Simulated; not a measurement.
# V_C-V_C (+2) in a 128-atom cell of C (Fd-3m)

How does the lattice of C (Fd-3m) respond to V_C-V_C at charge +2, and which states lie at the filling edge? The model is a cell of 128 host atoms with 2 C taken out.

Method: plane-wave PAW DFT, PBEsol; relaxation and single points of a defect supercell at fixed charge in a uniform background.

### 1. The structure

The cell holds 126 atoms: 126 C. Cell: a = 10.052 Å, b = 10.052 Å, c = 10.052 Å, α = 60.0°, β = 60.0°, γ = 60.0°. It derives from C (space group Fd-3m). Nearest the centre at fractional (0.406, 0.531, 0.531): C53 at 1.94 Å, C84 at 1.94 Å, C83 at 1.94 Å, C54 at 1.94 Å, C77 at 1.94 Å, C60 at 1.94 Å, C55 at 2.63 Å, C76 at 2.63 Å. The cell carries charge +2.

Known beforehand: the electronic dielectric constant, 5.87, and the static one, 5.87, from a response run on this crystal (DFPT, PBEsol) at that run's own cell.

The cell's shortest repeat is 10.1 Å.

### 2. Relaxation, PBEsol

Random displacements of about 0.05 Å break the site symmetry at the start, so that the relaxation can reach a distorted minimum if there is one. Forces are taken at one point at (¼, ¼, ¼). The cell holds 2 electrons fewer than the neutral one, with a uniform background that keeps it neutral on the whole.

File qp2.relax/input.yaml:

```yaml
crystal:
  lattice:
    - [0.0, 7.10752372, 7.10752372]
    - [7.10752372, 0.0, 7.10752372]
    - [7.10752372, 7.10752372, 0.0]
  atoms:
    - { symbol: C, position: [0.0, 0.0, 0.0] }
    - { symbol: C, position: [0.0625, 0.0625, 0.0625] }
[... 13 atom lines left out ...]
    - { symbol: C, position: [0.0625, 0.3125, 0.8125] }
[... 5 atom lines left out ...]
    - { symbol: C, position: [0.0625, 0.5625, 0.5625] }
    - { symbol: C, position: [0.0, 0.5, 0.75] }
    - { symbol: C, position: [0.0625, 0.5625, 0.8125] }
[... 4 atom lines left out ...]
    - { symbol: C, position: [0.0, 0.75, 0.5] }
    - { symbol: C, position: [0.0625, 0.8125, 0.5625] }
    - { symbol: C, position: [0.0, 0.75, 0.75] }
[... 3 atom lines left out ...]
    - { symbol: C, position: [0.25, 0.0, 0.25] }
[... 1 atom line left out ...]
    - { symbol: C, position: [0.25, 0.0, 0.5] }
[... 3 atom lines left out ...]
    - { symbol: C, position: [0.25, 0.25, 0.0] }
[... 4 atom lines left out ...]
    - { symbol: C, position: [0.3125, 0.3125, 0.5625] }
    - { symbol: C, position: [0.25, 0.25, 0.75] }
    - { symbol: C, position: [0.3125, 0.3125, 0.8125] }
    - { symbol: C, position: [0.25, 0.5, 0.0] }
[... 1 atom line left out ...]
    - { symbol: C, position: [0.25, 0.5, 0.25] }
    - { symbol: C, position: [0.3125, 0.5625, 0.3125] }
    - { symbol: C, position: [0.25, 0.5, 0.5] }
    - { symbol: C, position: [0.25, 0.5, 0.75] }
    - { symbol: C, position: [0.3125, 0.5625, 0.8125] }
[... 2 atom lines left out ...]
    - { symbol: C, position: [0.25, 0.75, 0.25] }
    - { symbol: C, position: [0.3125, 0.8125, 0.3125] }
    - { symbol: C, position: [0.25, 0.75, 0.5] }
    - { symbol: C, position: [0.3125, 0.8125, 0.5625] }
    - { symbol: C, position: [0.25, 0.75, 0.75] }
[... 12 atom lines left out ...]
    - { symbol: C, position: [0.5625, 0.3125, 0.3125] }
    - { symbol: C, position: [0.5, 0.25, 0.5] }
    - { symbol: C, position: [0.5625, 0.3125, 0.5625] }
    - { symbol: C, position: [0.5, 0.25, 0.75] }
    - { symbol: C, position: [0.5625, 0.3125, 0.8125] }
[... 2 atom lines left out ...]
    - { symbol: C, position: [0.5, 0.5, 0.25] }
    - { symbol: C, position: [0.5625, 0.5625, 0.3125] }
    - { symbol: C, position: [0.5625, 0.5625, 0.5625] }
    - { symbol: C, position: [0.5, 0.5, 0.75] }
    - { symbol: C, position: [0.5625, 0.5625, 0.8125] }
[... 1 atom line left out ...]
    - { symbol: C, position: [0.5625, 0.8125, 0.0625] }
    - { symbol: C, position: [0.5, 0.75, 0.25] }
    - { symbol: C, position: [0.5625, 0.8125, 0.3125] }
    - { symbol: C, position: [0.5, 0.75, 0.5] }
    - { symbol: C, position: [0.5625, 0.8125, 0.5625] }
[... 13 atom lines left out ...]
    - { symbol: C, position: [0.8125, 0.3125, 0.3125] }
    - { symbol: C, position: [0.75, 0.25, 0.5] }
    - { symbol: C, position: [0.8125, 0.3125, 0.5625] }
[... 4 atom lines left out ...]
    - { symbol: C, position: [0.75, 0.5, 0.25] }
    - { symbol: C, position: [0.8125, 0.5625, 0.3125] }
    - { symbol: C, position: [0.75, 0.5, 0.5] }
[... 10 atom lines left out ...]
    - { symbol: C, position: [0.8125, 0.8125, 0.8125] }
  host:
    repeats: [4, 4, 4]
    atoms:
      - { symbol: C, position: [0.0, 0.0, 0.0] }
      - { symbol: C, position: [0.25, 0.25, 0.25] }
total_charge: 2
basis:
  ecutwfc: 420
  xc_grid: 2
hamiltonian:
  xc: pbesol
  pseudopotentials: { kind: paw, paw: { folder: soft_1 }, xc_functional: pbe }
kpoints:
  mp_grid: { grid: [1, 1, 1], shift: [0.25, 0.25, 0.25] }
scf:
  occupations: { method: fixed }
  max_iter: 80
output:
  forces: true
  charged_corrections:
    epsilon: 5.87
    static_epsilon: 5.87
    defect_position: [0.40625, 0.53125, 0.53125]
relax:
  f_tol: 0.02
  max_steps: 80
  random_displacement: { amplitude: 0.05, seed: 7020 }
checkpoint:
  write: "../qp2.relax.run"
  compress: false
  write_wavefunctions: true
  write_every: 100000
```

Command:

```console
dft run input.yaml --threads 4 --pin off --max-ram 15073MiB --backend cpu --events-out ev --progress --plain --runs-dir out
```

Numbers of over 12 decimals in the logs are rounded to 6 here.

What it wrote:

```text
[... repeated set-up lines and file paths are left out, and long positions are rounded to six places ...]
Engine: dft, aarch64-unknown-linux-gnu
Pseudopotentials: kind: paw
Pseudopotential: C, paw, valence charge 4, recommended cutoff 420 eV (normal), soft_1/C.paw
Functional definition: PBEsol
  exchange = pbesol_x
  correlation = pbesol_c
Crystal: 126 atoms, lattice volume = 718.100 Å³
Basis set: ecut = 420 eV, 14163 PW (Γ), exchange–correlation on 144×144×144 points (8 copies of the dense FFT grid, shifted against one another)
Bands: 377, of which v1, the nominal top of the filled ones, is band 251 counted from 1 (250 counted from 0)
Symmetry: 1 space group operations
k-points: 1
Non-local potential: C, projectors of the file, l = 0: 2, l = 1: 2, l = 2: 1
PAW form: soft (Blöchl's): semilocal exchange-correlation on the pseudo side does not see the compensation charge
PAW frozen core: C, regenerated for the run's functional, and the local potential with it (the file was generated under x = pbe(κ = 0.804, μ = 0.219515), c = pbe(β = 0.066725))
PAW one-centre angular grid: C, 110 points (default); XC on 64 Gauss nodes
Initial density: superposition of atomic densities (chi_scale 0.1, normalization cell)
Initial wavefunctions: pseudopotential atomic-orbital guess
Functional: x = pbesol(κ = 0.804, μ = 0.123457), c = pbesol(β = 0.046)
SCF iter   1: F=—  HF=-31125.933091 eV  |F-HF|=—  |Δ(HF+E_count)|=         —  Δρ=1.40e-1  dr2=1.05e2  ethr=3.10e-3  ⟨swp⟩=5.0  Hψ=1276  notcnv=0  defer=124
preconditioner: auto → Resta (q_TF=auto, 2.570 Å⁻¹)  ε∞=4.3  [insulator: Δε(μ)=1.825 eV  Ē_g=17.016 eV  n_scr=180 (ndim 8)  ℏωp=31.0 eV  f_vac=0.000  ε∞_Penn≈4.3]
SCF iter   2: F=—  HF=-31097.742282 eV  |F-HF|=—  |Δ(HF+E_count)|=    2.82e1  Δρ=7.50e-2  dr2=2.92e1  ethr=3.10e-3  ⟨swp⟩=3.0  Hψ=642  notcnv=0  defer=124
SCF iter   3: F=—  HF=-31086.752979 eV  |F-HF|=—  |Δ(HF+E_count)|=    1.10e1  Δρ=1.16e-2  dr2=1.24e0  ethr=3.10e-3  ⟨swp⟩=2.0  Hψ=510  notcnv=0  defer=122
SCF iter   4: F=—  HF=-31086.639740 eV  |F-HF|=—  |Δ(HF+E_count)|=   1.13e-1  Δρ=4.62e-3  dr2=1.98e-1  ethr=2.46e-4  ⟨swp⟩=3.0  Hψ=457  notcnv=0  defer=124
SCF iter   5: F=—  HF=-31086.662762 eV  |F-HF|=—  |Δ(HF+E_count)|=   2.30e-2  Δρ=1.75e-3  dr2=4.04e-2  ethr=3.95e-5  ⟨swp⟩=3.0  Hψ=437  notcnv=0  defer=124
SCF iter   6: F=—  HF=-31086.661310 eV  |F-HF|=—  |Δ(HF+E_count)|=   1.45e-3  Δρ=8.45e-4  dr2=1.21e-2  ethr=8.05e-6  ⟨swp⟩=3.0  Hψ=424  notcnv=0  defer=124
SCF iter   7: F=—  HF=-31086.660298 eV  |F-HF|=—  |Δ(HF+E_count)|=   1.01e-3  Δρ=3.02e-4  dr2=1.33e-3  ethr=2.42e-6  ⟨swp⟩=3.0  Hψ=398  notcnv=0  defer=124
SCF iter   8: F=—  HF=-31086.659476 eV  |F-HF|=—  |Δ(HF+E_count)|=   8.22e-4  Δρ=7.34e-5  dr2=9.70e-5  ethr=2.65e-7  ⟨swp⟩=3.0  Hψ=478  notcnv=0  defer=123
SCF iter   9: F=-31086.659466 eV  HF=-31086.659468 eV  |F-HF|=1.69e-6  |Δ(HF+E_count)|=   8.51e-6  Δρ=1.54e-5  dr2=2.34e-6  ethr=1.99e-9  ⟨swp⟩=3.0  Hψ=1039  notcnv=0
SCF 1 converged in 9 iterations: F = -31086.659466 eV  dr2 = 2.34e-6
  greatest PAW one-centre occupation: 0.655 electrons in one spin orbital (limit 2), on the C atom at site 4 (counted from 0), in its partial waves of l = 0
relax step   1: F+E_penalty+E_count = -31086.65946612 eV  Δ(F+E_penalty+E_count) = +0.000e0 eV  max|allowed force component| = 4.092e0 eV/Å  Δτ_max = 0.0000 Å  (9 SCF iters, dr2 threshold 1.00e-5 eV, accepted)
[... the SCF cycles and remarks between the steps are left out from here to the last step ...]
relax step   2: F+E_penalty+E_count = -31093.86124156 eV  Δ(F+E_penalty+E_count) = -7.202e0 eV  max|allowed force component| = 1.734e0 eV/Å  Δτ_max = 0.1455 Å  (6 SCF iters, dr2 threshold 1.00e-4 eV, accepted)
relax step   3: F+E_penalty+E_count = -31095.52369966 eV  Δ(F+E_penalty+E_count) = -1.662e0 eV  max|allowed force component| = 2.589e-1 eV/Å  Δτ_max = 0.0590 Å  (5 SCF iters, dr2 threshold 1.00e-4 eV, accepted)
relax step   4: F+E_penalty+E_count = -31095.53827673 eV  Δ(F+E_penalty+E_count) = -1.458e-2 eV  max|allowed force component| = 1.700e-1 eV/Å  Δτ_max = 0.0123 Å  (6 SCF iters, dr2 threshold 4.19e-6 eV, accepted)
relax step   5: F+E_penalty+E_count = -31095.54621864 eV  Δ(F+E_penalty+E_count) = -7.942e-3 eV  max|allowed force component| = 6.851e-2 eV/Å  Δτ_max = 0.0076 Å  (5 SCF iters, dr2 threshold 1.81e-6 eV, accepted)
relax step   6: F+E_penalty+E_count = -31095.54795260 eV  Δ(F+E_penalty+E_count) = -1.734e-3 eV  max|allowed force component| = 8.627e-3 eV/Å  Δτ_max = 0.0027 Å  (4 SCF iters, dr2 threshold 7.63e-7 eV, accepted)
iter 1 solved again at ethr=1.32e-10 eV; its pass at ethr=3.10e-3 eV (dr2=6.61e-7 eV) is discarded
SCF iter   1: F=—  HF=-31095.547945 eV  |F-HF|=—  |Δ(HF+E_count)|=         —  Δρ=9.53e-6  dr2=6.62e-7  ethr=1.32e-10  ⟨swp⟩=1.0  Hψ=844  notcnv=0  defer=122
SCF iter   2: F=—  HF=-31095.547953 eV  |F-HF|=—  |Δ(HF+E_count)|=   7.62e-6  Δρ=4.52e-6  dr2=1.15e-7  ethr=1.32e-10  ⟨swp⟩=2.0  Hψ=384  notcnv=0  defer=122
SCF iter   3: F=-31095.547953 eV  HF=-31095.547953 eV  |F-HF|=6.59e-9  |Δ(HF+E_count)|=   4.89e-9  Δρ=2.46e-6  dr2=3.34e-8  ethr=1.99e-11  ⟨swp⟩=3.0  Hψ=813  notcnv=0
SCF 7 converged in 3 iterations: F = -31095.547953 eV  dr2 = 3.34e-8
relax step   7: F+E_penalty+E_count = -31095.54795290 eV  Δ(F+E_penalty+E_count) = -2.983e-7 eV  max|allowed force component| = 8.751e-3 eV/Å  Δτ_max = 0.0000 Å  (3 SCF iters, accepted)
NSCF: frozen V_eff on 1 k-points
the band table was solved once a step of the walk had ended and its energy, with any forces and stress, was formed, with the checks that follow a solve (1883 applications of the Hamiltonian). They found nothing against the state; [...]
SCF converged after 3 iterations
Free energy (F): -31095.547953 eV
Harris-Foulkes:  -31095.547953 eV  (|F-HF|=6.59e-9)
Internal energy: -31095.547953 eV  (E = F + TS)
E sigma→0 (E₀):  -31095.547953 eV
Fermi energy:    12.886529 eV
--- Per-component energies (eV) ---
  E_band       = 2087.580263
  E_kinetic    = 11268.010389
  E_local      = -7523.387270  (includes V_loc(G=0)·N_el)
  E_nonlocal   = 2891.440937
  E_hartree    = 1897.669439
  E_xc         = -5945.837246
  E_vxc        = -7363.989348  (∫ρ·V_xc dr)
  E_paw        = -12102.253974  (= ΣΔE_a)
  E_vpaw       = -979.834840  (= ΣTr[D̂ρ^β])
  E_aug_tail   = 0.002533  (compensation charges beyond the density's cutoff)
  E_ewald      = -21583.851421
  E_core_change = 2.658661  (= ΣΔE_core)
  E_smearing   = -0.000000  (= −TS)
  E_closure    = 0.000000  (closes the sum)
  E_deformation_potential = 42.935032  (in the stress; not in F)
  Σ components = -31095.547953   (vs F -31095.547953, Δ=0.00e0)
--- Forces (eV/Å), atoms counted from 1 ---
  atom   1  C     -0.00004689    -0.00059879     0.00153875
  atom   2  C      0.00172499     0.00008005    -0.00208713
  [... 50 atoms left out ...]
  atom  53  C      0.00527220    -0.00519959    -0.00422868
  atom  54  C     -0.00050486     0.00045583    -0.00564468
  [... 4 atoms left out ...]
  atom  59  C      0.00044782    -0.00372237    -0.00683242
  atom  60  C      0.00394822    -0.00875101     0.00011984
  atom  61  C      0.00397887     0.00009490    -0.00341131
  [... 15 atoms left out ...]
  atom  77  C     -0.00524236     0.00334397     0.00095451
  [... 5 atoms left out ...]
  atom  83  C     -0.00472327     0.00087860     0.00379187
  atom  84  C     -0.00356188     0.00375525     0.00440122
  atom  85  C     -0.00068914     0.00213250     0.00295382
  [... 5 atoms left out ...]
  atom  91  C     -0.00307056     0.00191514     0.00870015
  [... 35 atoms left out ...]
  max |Σ_I F_I| component: 4.15e-5 eV/Å
--- Charged-cell corrections in eV (Makov–Payne, q = +2.000 e, ε = 5.870) ---
  F (periodic)     = -31095.547953  (uncorrected; the corrections below are reported, never added to it)
  E_corr1          = +1.582420  (monopole, q²α_M/2εL)
  F Makov-Payne    = -31093.965533  (F + E_corr1; no measured alignment; for a localised charge, not one spread in a band: unchecked)
  no potential alignment in this run, which stands beside a crystal: run the host's input off dft write-host-input, and read the two finished runs by dft place-levels (neither reads a slab, a wire or a sheet, whose cell leaves a vacuum)
--- Band table (eV) ---
  k-point 0: bands = ["-8.2651", "-7.4148", "-6.8894", "-6.8415", [... 369 left out ...] "24.0509", "24.0516", "24.0680", "24.1301"]
--- Relaxed structure (7 steps of the walk, 7 accepted, 0 SCFs on fresh bases) ---
  F+E_penalty+E_count = -31095.54795290 eV   max|allowed force component| = 8.751e-3 eV/Å
  atoms:
    - { symbol: C, position: [-5.157088715273549e-6, 9.032963101024072e-5, -7.672257570084156e-5] }
    - { symbol: C, position: [0.062602, 0.062620, 0.062448] }
    [... 50 atoms left out ...]
    - { symbol: C, position: [0.242738, 0.496562, 0.496379] }
    - { symbol: C, position: [0.242669, 0.496820, 0.763688] }
    [... 4 atoms left out ...]
    - { symbol: C, position: [0.312636, 0.808156, 0.315771] }
    - { symbol: C, position: [0.242684, 0.763823, 0.496651] }
    - { symbol: C, position: [0.312649, 0.808657, 0.563247] }
    [... 15 atoms left out ...]
    - { symbol: C, position: [0.570029, 0.298882, 0.565773] }
    [... 5 atoms left out ...]
    - { symbol: C, position: [0.570036, 0.565940, 0.298702] }
    - { symbol: C, position: [0.569961, 0.566164, 0.566014] }
    - { symbol: C, position: [0.500023, 0.499160, 0.746991] }
    [... 5 atoms left out ...]
    - { symbol: C, position: [0.500013, 0.747140, 0.499011] }
    [... 35 atoms left out ...]
```

Run time: 93 s. Hardware: 4 threads of Arm Neoverse V2, shared host; peak memory 1.8 GiB; 5.8 min of CPU time.

The steps of the relaxation:

```tsv
step	energy less that of the first step (eV)	largest force component (eV/Å)
1	0.0000	4.0916
2	-7.2018	1.7343
3	-8.8642	0.2589
4	-8.8788	0.1700
5	-8.8868	0.0685
6	-8.8885	0.0086
7	-8.8885	0.0088
```

The atoms that moved most (Å, from the sites as typed, ahead of the random displacement):

```tsv
atom	dx	dy	dz	length
C53	-0.051	-0.078	-0.078	0.121
C84	0.051	0.078	0.078	0.121
C83	-0.074	-0.045	0.076	0.116
C54	0.074	0.045	-0.076	0.115
C77	-0.074	0.076	-0.045	0.115
C60	0.074	-0.076	0.045	0.115
C48	-0.008	-0.032	0.024	0.041
C89	0.008	0.032	-0.024	0.040
```

The largest force component ends at 0.0088 eV/Å, within the tolerance of 0.02 eV/Å. The energy fell by 8.89 eV, counted from the randomly displaced start.

Neighbours of the ideal centre at the end:

```tsv
atom	distance (Å)
C54	2.050
C77	2.050
C60	2.050
C83	2.051
C53	2.054
C84	2.056
C48	2.589
C78	2.590
C59	2.591
C89	2.592
C46	2.593
C76	2.593
C52	2.594
C82	2.594
C55	2.594
C61	2.595
```

(Continued in part 2 of 2.)

[Logs are printed without paths, hosts, clocks, repeated set-up lines and the standing remarks that a program may print on its own settings, such as how far it seeks lower states.]

[Hosts, paths, dates, database ids (printed as entryN), source tags and the programs' standing remarks are cut or masked in the printed files.]

[A defect's name tells the site on which it was built; relaxed atoms can leave that site.]

[For some hosts the program warned that the k-mesh of the response run may be too coarse for force constants and the static dielectric constant; such warnings are not shown here.]
